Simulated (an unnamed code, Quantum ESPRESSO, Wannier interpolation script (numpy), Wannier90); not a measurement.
# PtAu: spin Hall conductivity from Wannier functions, part 3 of 3

Aim: the intrinsic spin Hall conductivity of PtAu and its change with filling.

unnamed code; PBE, plane waves, spinors with spin–orbit coupling; Wannier interpolation.

So far, spin Hall conductivity: step 4 (sums over the zone) 663.

## 5. A changed input

Level of this step: Wannier interpolation of PBE plane-wave DFT on spinors with spin-orbit coupling, PAW potentials; rigid bands, intrinsic parts (Wannier interpolation script (numpy)).

One choice of the model is changed to see whether the results hang on it: a narrow outer window.

berry.in reads:

```
seed = w
model = projections
fermi_energy = 21.13099
temperature = 300
threads = 2
electrons = 21
meshes = 30 30 15  60 60 30
reduce_mesh = true
frozen_window = 11.35 24.13
subspace_iterations = 15
spread_steps = 150
start = atomic
l_leaves_out = 2 5  # p shells of the metals
broadening = 0.1
outer_window = 11.35 42.14
bands_file = bands.tsv
path = 0 0 0  0.5 -0 0  0.33333333 0.33333333 0  0 0 0  0 0 0.5  0.5 -0 0.5
check_window = 1.5
```

On the command line:

```bash
$ python berry.py berry.in
```

The program printed:

```text
Wannier interpolation of Berry-phase quantities

 bands 86, functions 36, k-points 108 (6 6 3), neighbours 8
 states in the outer window: 36 to 40; frozen: 20 to 24
 subspace: Omega_I = 41.1698 A^2 after 15 iterations; least singular value of the projections 2.84e-13; spread descent 107 steps; share on the trial orbitals 0.9898
 total spread 68.5576 A^2
   n      centre (A)                     spread (A^2)
   1    1.3950    0.8090    0.0010     2.0144
   2    1.4000    0.8106    0.0016     1.9742
   3    1.3994    0.8095   -0.0014     3.6066
   4    1.4001    0.8093   -0.0023     3.6162
   5    1.4184    0.8552   -0.0032     4.1638
   6    1.4020    0.8331    0.0080     3.9893
[...]
sums are averaged over 24 operations of the point group (12 with time reversal)
 Fermi level of the model for 21 electrons at 300 K: 21.1627 eV (+32 meV from the typed one)

 bands on the path within 1.5 eV of the Fermi level: miss against the run's own, r.m.s. 18.0 meV, largest 110 meV (774 levels)
 model ready after 20 s

 anomalous Hall conductivity at the Fermi level (S/cm)
   mesh            T = 0: yz          zx          xy    |  T: yz          zx          xy       seconds   points summed
   30   30   15          0.0         0.0         0.0  |         0.0         0.0         0.0      17.2     13500
   60   60   30          0.0         0.0         0.0  |         0.0         0.0         0.0      11.5      9072
 mesh 30 30 15: spin Hall z:xy x:yz y:zx     684.2    1617.7    1873.9; orbital    1602.1     188.2    1234.9; Nernst   0.000   0.000   0.000
 mesh 60 60 30: spin Hall z:xy x:yz y:zx     681.2    1717.9    1908.3; orbital    1620.7     268.8    1263.6; Nernst   0.000   0.000   0.000
 largest part removed by the averaging on the shifted mesh 30 30 15 (noise of model and mesh): ahc 66, shc 175, ohc 135

 at the Fermi level, T = 300 K: states below 20.996, density of states 0.995 /eV a cell
[...]
plasma energies xx yy zz (eV):    6.411    6.411    5.299
[...]
spin Hall conductivity ((hbar/e) S/cm); rows current, columns field
   x         0.0        0.0        0.0
             0.0        0.0     1717.9
             0.0    -1908.3        0.0
   y         0.0        0.0    -1717.9
             0.0        0.0        0.0
          1908.3        0.0        0.0
   z         0.0      681.2        0.0
          -681.2        0.0        0.0
             0.0        0.0        0.0
 orbital (atom-centred) Hall conductivity ((hbar/e) S/cm); rows current, columns field
   x         0.0        0.0        0.0
             0.0        0.0      268.8
             0.0    -1263.6        0.0
   y         0.0        0.0     -268.8
             0.0        0.0        0.0
          1263.6        0.0        0.0
   z         0.0     1620.7        0.0
         -1620.7        0.0        0.0
             0.0        0.0        0.0
[...]
done after 49 s
```

The job ended after 50 s (2 threads of Arm Neoverse V2, shared host; peak memory 0.53 GiB).

Numbers from this step:

* gauge-invariant spread: 41.17 Å²
* miss along the path near the Fermi energy, r.m.s.: 0.01802 eV
* miss along the path near the Fermi energy, largest: 0.1098 eV
* total spread: 68.56 Å²

On the same mesh the spin Hall value goes from 657 to 681 (hbar/e) S/cm, a change of 3.6 %, so on this mesh it hardly hangs on this choice.

## 6. Another try

One choice of the model is changed to see whether the results hang on it: another start of the spread descent.

Changes to berry.in since step 5:

```diff
@@ -8,2 +8,3 @@
 reduce_mesh = true
+outer_window = 11.35 58.71
 frozen_window = 11.35 24.13
@@ -11,6 +12,5 @@
 spread_steps = 150
-start = atomic
 l_leaves_out = 2 5  # p shells of the metals
 broadening = 0.1
-outer_window = 11.35 42.14
+start = sp3
 bands_file = bands.tsv
```

On the command line:

```bash
$ python berry.py berry.in
```

The program printed:

```text
Wannier interpolation of Berry-phase quantities

 bands 86, functions 36, k-points 108 (6 6 3), neighbours 8
 states in the outer window: 62 to 69; frozen: 20 to 24
 subspace: Omega_I = 29.0770 A^2 after 15 iterations; least singular value of the projections 8.06e-02; spread descent 150 steps; share on the trial orbitals 0.9898
 total spread 36.9907 A^2
   n      centre (A)                     spread (A^2)
   1    1.8219    1.0477    0.4723     1.1010
   2    1.8219    1.0477    0.4723     1.1010
   3    1.0764    0.3903    0.4454     1.1551
   4    1.0764    0.3903    0.4454     1.1551
   5    1.3533    0.3044   -0.4389     1.1092
   6    1.3533    0.3044   -0.4389     1.1092
[...]
sums are averaged over 24 operations of the point group (12 with time reversal)
 Fermi level of the model for 21 electrons at 300 K: 21.1370 eV (+6 meV from the typed one)

 bands on the path within 1.5 eV of the Fermi level: miss against the run's own, r.m.s. 8.3 meV, largest 36 meV (780 levels)
 model ready after 28 s

 anomalous Hall conductivity at the Fermi level (S/cm)
   mesh            T = 0: yz          zx          xy    |  T: yz          zx          xy       seconds   points summed
   30   30   15          0.0         0.0         0.0  |         0.0         0.0         0.0      17.0     13500
   60   60   30          0.0         0.0         0.0  |         0.0         0.0         0.0      11.5      9072
 mesh 30 30 15: spin Hall z:xy x:yz y:zx     633.7    1713.7    1868.6; orbital    1207.6    -241.8     773.0; Nernst   0.000   0.000   0.000
 mesh 60 60 30: spin Hall z:xy x:yz y:zx     677.0    1756.2    1861.2; orbital    1240.6    -206.5     766.9; Nernst   0.000   0.000   0.000
 largest part removed by the averaging on the shifted mesh 30 30 15 (noise of model and mesh): ahc 38, shc 128, ohc 111

 at the Fermi level, T = 300 K: states below 20.995, density of states 1.042 /eV a cell
[...]
plasma energies xx yy zz (eV):    6.456    6.456    5.236
[...]
spin Hall conductivity ((hbar/e) S/cm); rows current, columns field
   x         0.0        0.0        0.0
             0.0        0.0     1756.2
             0.0    -1861.2        0.0
   y         0.0        0.0    -1756.2
             0.0        0.0        0.0
          1861.2        0.0        0.0
   z         0.0      677.0        0.0
          -677.0        0.0        0.0
             0.0        0.0        0.0
 orbital (atom-centred) Hall conductivity ((hbar/e) S/cm); rows current, columns field
   x         0.0        0.0        0.0
             0.0        0.0     -206.5
             0.0     -766.9        0.0
   y         0.0        0.0      206.5
             0.0        0.0        0.0
           766.9        0.0        0.0
   z         0.0     1240.6        0.0
         -1240.6        0.0        0.0
             0.0        0.0        0.0
[...]
done after 56 s
```

Elapsed: 57 s, on 2 threads; peak memory 0.53 GiB.

Numbers from this step:

```
gauge-invariant spread                             : 29.08 Å²
miss along the path near the Fermi energy, r.m.s.  : 0.008332 eV
miss along the path near the Fermi energy, largest : 0.03554 eV
total spread                                       : 36.99 Å²
```

On the same mesh the spin Hall value goes from 657 to 677 (hbar/e) S/cm, a change of 3.0 %, so on this mesh it hardly hangs on this choice.

## 7. By hand

The volume an atom is 16.41 Å³, and its cube root, d = 2.54 Å, serves as a length scale. One conductance quantum over that length gives (e²/h)/d = 3.874×10⁻⁵ S / 2.54×10⁻⁸ cm = 1525 S/cm. The computed 663 (ħ/e) × S/cm is 0.43 of that. For a sample with a resistivity of 50 μΩ cm (σ = 2×10⁴ S/cm, a value assumed for the example) the spin Hall angle, θ = (2e/ħ) σ_s/σ, would be 2 × 663/20000 = 6.6 %; authors who leave out the factor 2 quote half of that.

## 8. What came out

```
spin Hall conductivity z:xy (spin:current,field) at 300 K                                        : 663 (hbar/e) S/cm
orbital Hall conductivity z:xy at 300 K, atom-centred L of d and f shells and p of p-block atoms : 1243 (hbar/e) S/cm
Wannier functions                                                                                : 36, miss along the path 9.4 meV r.m.s. near the Fermi energy
```

The spin Hall conductivity z:xy is 663 (hbar/e) S/cm, a sizeable value. Within ±1.0 eV this spin Hall component is largest in size, about 1046, with the Fermi energy shifted by -0.40 eV; away from zero shift the mesh wasn't checked. The largest component of the tensor is another one, x:zy with -1882 on the last mesh and -1884 on the one before. Along the transition series the intrinsic spin Hall conductivity tends to be negative up to about seven s and d electrons an atom and positive beyond, following the sign of L·S. This crystal has 10, and its sign follows the trend. The curvature on the map reaches about 114 Å². The search found 4 touching points with a Chern number within 0.2 eV of the Fermi energy; their charges sum to -2, so the list is not whole. Only the intrinsic part is computed; wherever there are carriers, scattering adds side-jump and skew parts of either sign. The cell comes from a database of computed structures and need not be a phase that has been made.

[Logs and program files are shortened in this print: banners, set-up blocks, solver, clock and traceback lines can be left out without a mark of their own.]

[Logs are printed without paths, hosts, clocks, repeated set-up lines and the standing remarks that a program may print on its own settings, such as how far it seeks lower states.]

[Hosts, paths, dates, database ids (printed as entryN), source tags and the programs' standing remarks are cut or masked in the printed files.]

[Where a cell is said to come from a database of computed structures, the database is the Materials Project.]

[Lattice constants of own cells that a recipe calls measured were typed without a cited source.]

[This study's Quantum ESPRESSO runs used version 7.5.]
